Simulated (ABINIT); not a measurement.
**Li3OBr (Pm-3m): G0W0 in ABINIT against the bands in the screening**

Aim: move the bands in the screening of a G0W0 run on Li3OBr (Pm-3m) over a wide range.

Program: ABINIT 10.8.3. Level of theory: LDA and many-body steps on it, plane waves. Results are calculated unless marked as measured.

Report form: the programs' logs are mostly left out.

### Step 1. Set-up

It takes space group Pm-3m (No. 221, cubic). The conventional cell has a = 3.949 Å, b = 3.949 Å, c = 3.949 Å, α = 90.00°, β = 90.00°, γ = 90.00°. Nearest to Li lie 2 O at 1.97 Å and 8 Li at 2.79 Å and 4 Br at 2.79 Å. Nearest to Br lie 12 Li at 2.79 Å. O has 6 Li at 1.97 Å nearest. Farther neighbours and most contacts between anions are not listed.

Structure file:

```cif
data_structure
_symmetry_space_group_name_H-M 'P 1'
_symmetry_Int_Tables_number 1
_cell_length_a 3.9486
_cell_length_b 3.9486
_cell_length_c 3.9486
_cell_angle_alpha 90.000
_cell_angle_beta 90.000
_cell_angle_gamma 90.000
_cell_volume 61.57
loop_
_atom_site_label
_atom_site_type_symbol
_atom_site_fract_x
_atom_site_fract_y
_atom_site_fract_z
_atom_site_occupancy
Li1 Li 0.50000 0.00000 0.00000 1
Li2 Li 0.00000 0.00000 0.50000 1
Li3 Li 0.00000 0.50000 0.00000 1
Br4 Br 0.50000 0.50000 0.50000 1
O5 O 0.00000 0.00000 0.00000 1
```

The cell and positions are those that the Materials Project relaxed with its own functionals (PBE, PBE+U or r2SCAN), kept fixed.

### Step 2. Screening, 2×2×2 mesh, 19 bands, screening to 106.1 eV

This step: ABINIT 10.8.3; RPA screening on LDA, plane waves, norm-conserving pseudopotentials.

The RPA dielectric matrix is built and inverted for each q.

run.abi

```
acell 3*1.0 Angstrom
rprim 
  3.948643000000 0.000000000000 0.000000000000
  0.000000000000 3.948643000000 0.000000000000
  0.000000000000 0.000000000000 3.948643000000
ntypat 3
znucl 3 35 8
natom 5
typat 1 1 1 2 3
xred 
  0.500000000000 0.000000000000 0.000000000000
  0.000000000000 0.000000000000 0.500000000000
  0.000000000000 0.500000000000 0.000000000000
  0.500000000000 0.500000000000 0.500000000000
  0.000000000000 0.000000000000 0.000000000000
pp_dirpath "pseudos"
pseudos "Li.upf, Br.upf, O.upf"
ecut 36
ngkpt 2 2 2
nshiftk 1
shiftk 0 0 0
kptopt 1
chksymbreak 0
istwfk *1
occopt 1
irdwfk 1
optdriver 3
nband 19
ecuteps 3.9
inclvkb 2
awtr 1
symchi 1
indata_prefix "in"
outdata_prefix "out"
tmpdata_prefix "tmp"
```

Command:

```bash
OMP_NUM_THREADS=1 mpirun -n 4 abinit run.abi > log
```

It took 4.3 s on 4 MPI ranks of Arm Neoverse N1, shared host; peak memory 0.23 GiB; 17 s of CPU time.

This step gave:

* ε∞ with local fields, on this mesh, along the program's q direction: 4.302
* the same without local fields: 4.693
* plasma frequency: 22.20 eV
* plane waves in the screening matrix: 171

Local fields lower ε∞ by 8 %. On a Γ-centred mesh this coarse the value itself is usually too large, while a short band sum pulls it down.

### Step 3. 19 bands

The self-energy is evaluated for the states that the input lists, and the levels follow from it, in one-shot runs by the linearised quasiparticle equation.

This step: G0W0 on LDA, plane waves, norm-conserving pseudopotentials.

run.abi, as its differences from that of step 2:

```diff
@@ -26,8 +26,17 @@
 irdwfk 1
-optdriver 3
-nband 19
+optdriver 4
+nband 36
+gwcalctyp 0
+ecutsigx 36
+symsigma 1
+nkptgw 2
+kptgw 
+  0.5000000000 0.5000000000 0.0000000000
+  0.0000000000 0.0000000000 0.0000000000
+bdgw 
+  10 13
+  9 14
 ecuteps 3.9
-inclvkb 2
-awtr 1
-symchi 1
+irdscr 1
+ppmodel 1
 indata_prefix "in"
```

Wall time 5.7 s (4 MPI ranks); peak memory 0.23 GiB; 22 s of CPU time.

This step gave:

| Property | Result |
| --- | --- |
| G0W0 gap on the points computed | 6.475 eV |
| starting gap on the mesh | 4.253 eV |
| k of the valence top | 0.5, 0.5, 0 |
| k of the conduction bottom | 0.5, 0.5, 0 |
| Z at the valence top | 0.754 |
| Z at the conduction bottom | 0.835 |
| least direct G0W0 gap on the computed points | 6.475 eV |

The gap on the mesh goes from 4.25 eV to 6.47 eV, a correction of +2.22 eV.

### Step 4. Screening, 2×2×2 mesh, 36 bands, screening to 106.1 eV

This step: RPA screening on LDA, plane waves, norm-conserving pseudopotentials.

run.abi, as its differences from that of step 3:

```diff
@@ -26,17 +26,8 @@
 irdwfk 1
-optdriver 4
+optdriver 3
 nband 36
-gwcalctyp 0
-ecutsigx 36
-symsigma 1
-nkptgw 2
-kptgw 
-  0.5000000000 0.5000000000 0.0000000000
-  0.0000000000 0.0000000000 0.0000000000
-bdgw 
-  10 13
-  9 14
 ecuteps 3.9
-irdscr 1
-ppmodel 1
+inclvkb 2
+awtr 1
+symchi 1
 indata_prefix "in"
```

Run time: 6 s. Hardware: 4 MPI ranks; peak memory 0.24 GiB.

Numbers from this step:

```
ε∞ with local fields, on this mesh, along the program's q direction : 4.470
the same without local fields                                       : 5.010
plasma frequency                                                    : 22.20 eV
plane waves in the screening matrix                                 : 171
```

### Step 5. 36 bands

This step: G0W0 on LDA, plane waves, norm-conserving pseudopotentials.

run.abi, as its differences from that of step 4:

```diff
@@ -26,8 +26,17 @@
 irdwfk 1
-optdriver 3
+optdriver 4
 nband 36
+gwcalctyp 0
+ecutsigx 36
+symsigma 1
+nkptgw 2
+kptgw 
+  0.5000000000 0.5000000000 0.0000000000
+  0.0000000000 0.0000000000 0.0000000000
+bdgw 
+  10 13
+  9 14
 ecuteps 3.9
-inclvkb 2
-awtr 1
-symchi 1
+irdscr 1
+ppmodel 1
 indata_prefix "in"
```

The job ended after 5.6 s (4 MPI ranks; peak memory 0.23 GiB).

This step gave:

```yaml
g0w0_gap_on_the_points_computed: 6.055 eV
starting_gap_on_the_mesh: 4.253 eV
k_of_the_valence_top: 0.5, 0.5, 0
k_of_the_conduction_bottom: 0.5, 0.5, 0
z_at_the_valence_top: 0.771
z_at_the_conduction_bottom: 0.84
least_direct_g0w0_gap_on_the_computed_points: 6.055 eV
```

Against the run before, the gap moves by −0.420 eV.

### Step 6. Screening, 2×2×2 mesh, 69 bands, screening to 106.1 eV

This step: RPA screening on LDA, plane waves, norm-conserving pseudopotentials.

run.abi, as its differences from that of step 5:

```diff
@@ -26,17 +26,8 @@
 irdwfk 1
-optdriver 4
-nband 36
-gwcalctyp 0
-ecutsigx 36
-symsigma 1
-nkptgw 2
-kptgw 
-  0.5000000000 0.5000000000 0.0000000000
-  0.0000000000 0.0000000000 0.0000000000
-bdgw 
-  10 13
-  9 14
+optdriver 3
+nband 69
 ecuteps 3.9
-irdscr 1
-ppmodel 1
+inclvkb 2
+awtr 1
+symchi 1
 indata_prefix "in"
```

It took 8.7 s on 4 MPI ranks; peak memory 0.54 GiB; 35 s of CPU time.

This step gave:

| Item | Value |
| --- | --- |
| ε∞ with local fields, on this mesh, along the program's q direction | 4.489 |
| the same without local fields | 5.042 |
| plasma frequency | 22.20 eV |
| plane waves in the screening matrix | 171 |

### Step 7. 69 bands

This step: G0W0 on LDA, plane waves, norm-conserving pseudopotentials.

run.abi, as its differences from that of step 6:

```diff
@@ -26,8 +26,17 @@
 irdwfk 1
-optdriver 3
-nband 69
+optdriver 4
+nband 36
+gwcalctyp 0
+ecutsigx 36
+symsigma 1
+nkptgw 2
+kptgw 
+  0.5000000000 0.5000000000 0.0000000000
+  0.0000000000 0.0000000000 0.0000000000
+bdgw 
+  10 13
+  9 14
 ecuteps 3.9
-inclvkb 2
-awtr 1
-symchi 1
+irdscr 1
+ppmodel 1
 indata_prefix "in"
```

Wall time 5.7 s (4 MPI ranks); peak memory 0.23 GiB; 23 s of CPU time.

Numbers from this step:

```
G0W0 gap on the points computed              : 5.914 eV
starting gap on the mesh                     : 4.253 eV
k of the valence top                         : 0.5, 0.5, 0
k of the conduction bottom                   : 0.5, 0.5, 0
least direct G0W0 gap on the computed points : 5.914 eV
```

Against the run before, the gap moves by −0.141 eV.

### Step 8. Side by side

Times are wall times on 4 MPI ranks of Arm Neoverse N1, shared host, good to a factor of about two. A run's time includes the screening step that it read.

| run | mesh | bands | screening cutoff (eV) | DFT gap (eV) | gap on the mesh (eV) | direct (eV) | ε∞ used | time |
| --- | --- | --- | --- | --- | --- | --- | --- | --- |
| 19 bands | 2×2×2 | 36 | 106.1 | 4.253 | 6.475 | 6.475 | 4.30 | 10 s |
| 36 bands | 2×2×2 | 36 | 106.1 | 4.253 | 6.055 | 6.055 | 4.47 | 12 s |
| 69 bands | 2×2×2 | 36 | 106.1 | 4.253 | 5.914 | 5.914 | 4.49 | 14 s |

### Step 9. Results

```
19 bands     : 6.475 eV
36 bands     : 6.055 eV
69 bands     : 5.914 eV
known limits : not at the basis limit; no spin-orbit coupling; coarse k mesh
```

In words: The setting moved: bands in the screening. From 19 bands to 69 bands the gap moves by −0.56 eV. The last step still moves it by −0.141 eV. Bands and screening cutoff are coupled, so a series along one setting does not show full convergence. Bands and cutoff are finite, so the gap is not at the basis limit. The miss can reach some tenths of an eV and take either sign; the mesh is an error of its own. In the G0W0 runs levels were corrected at 2 k points alone, so a gap called «on the mesh» is the least over those, and an edge elsewhere would be missed. The 2×2×2 mesh is coarse for this cell, which bears on the long-range parts of exchange and screening. The many-body steps are scalar-relativistic: spin-orbit coupling is not in them.

[Paths, hosts, dates, memory and timing lines, banners, echoed tables and standing remarks are left out of the program output.]

[Logs are printed without paths, hosts, clocks, repeated set-up lines and the standing remarks that a program may print on its own settings, such as how far it seeks lower states.]

[Runs of the session that timed out or met a known fault of the program may be left out.]

[Hosts, paths, dates, database ids (printed as entryN), source tags and the programs' standing remarks are cut or masked in the printed files.]

[G0W0 gaps are taken among the corrected bands and points alone; a level outside them can change the order at an edge.]

[Where the unnamed code stands beside ABINIT at settings called matched, ABINIT's density can come from a denser mesh and the files from another edition; pairs whose starting gaps differed by over 0.03 eV were left out, so agreement reads better than it is.]
